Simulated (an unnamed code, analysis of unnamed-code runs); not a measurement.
# MgS (hole on S): energy with the carrier kept on the first site against fraction of the hop, fitted and tested on a withheld row

System: MgS (hole on S), 27 Mg and 27 S in the cell. Cell as run: a = 10.992, b = 10.992, c = 10.992 Å, angles 60.0, 60.0, 60.0°, 54 atoms. From the study “Can an added hole hop between S atoms in MgS (Fm-3m)?”.

Method: energies of the points on the straight line between the two relaxed structures, PBEsol+U (S p 8.0 eV); PAW set soft_1 (analysis of the unnamed code runs 0.2.0). Settings shared by all rows: cutoff 420 eV, 1×1×1 k-mesh, smearing width 0.01 eV. The cell carries charge +1 in a uniform background. A straight line need not be the lowest path, so the true barrier at this U can be lower, or higher if the ends can still break their symmetry. Limits: sampling at the zone centre alone can move energies of charged and open-shell states by tenths of an eV or more in cells of this size; gap and trapping depend on the U chosen (S p 8.0 eV).

Atoms on the straight line between the two relaxed structures; the second site's minimum lies at 0.000 eV.

Results; the value marked ? is withheld:

| fraction of the hop | energy with the carrier kept on the first site (eV) |
| --- | --- |
| 0 | 0.0000 |
| 0.125 | 0.0363 |
| 0.25 | 0.1442 |
| 0.375 | 0.3220 |
| 0.5 | 0.5686 |
| 0.625 | ? |

**Question.** Choose a law, fit it, and give the withheld energy with the carrier kept on the first site (fraction of the hop = 0.625).

**Law.** A carrier kept on its first site sees a nearly harmonic surface as the atoms move towards the structure of the second site, so its energy rises as λ x² from the minimum, with a cubic term for anharmonicity. In symbols, E = c2 x² + c3 x³, with energy with the carrier kept on the first site in eV.

**Fit.** Least squares on 4 rows gives c2 = 2.33797 and c3 = -0.127287.

| fraction of the hop | computed | fit | computed − fit |
| --- | --- | --- | --- |
| 0.125 | 0.0363 | 0.03628 | 0.00002 |
| 0.25 | 0.1442 | 0.14413 | 0.00007 |
| 0.375 | 0.3220 | 0.32206 | -0.00006 |
| 0.5 | 0.5686 | 0.56858 | 0.00002 |

Carried on to x = 1 the fit gives c2 + c3 = 2.21 eV, an estimate of the reorganisation energy beyond the rows computed; at x = 1/2 it gives 0.569 eV.

**Prediction.** At fraction of the hop = 0.625 the law predicts 0.88219 eV. The computed value is 0.8835 eV, 0.00131 above the prediction (0.1 % of it). The row lies beyond the fitted rows, so this is an extrapolation. The miss is 27 times the rms residual of the fit, 0.00005.

Measured cost of this study's runs, whether or not they are used above (unnamed code, MgS, 54 atoms, k-mesh 1×1×1, cutoff 420 eV), all on 4 threads of Arm Neoverse V1, shared host:

| run | level | charge | runs | wall time |
| --- | --- | --- | --- | --- |
| relaxation of atoms | PBEsol+U | 0 | 1 | 26 s |
| relaxation of atoms | PBEsol+U, spin-polarised | +1 | 2 | 2 to 2.1 min each |
| SCF, from a saved state | PBEsol+U, spin-polarised | +1 | 10 | 19 to 29 s each |
| SCF | PBEsol+U, spin-polarised | +1 | 1 | 25 s |

Each time is that of one step. Some steps read the files of earlier runs, which need not all be listed here.

[Hosts, paths, dates, database ids (printed as entryN), source tags and the programs' standing remarks are cut or masked in the printed files.]
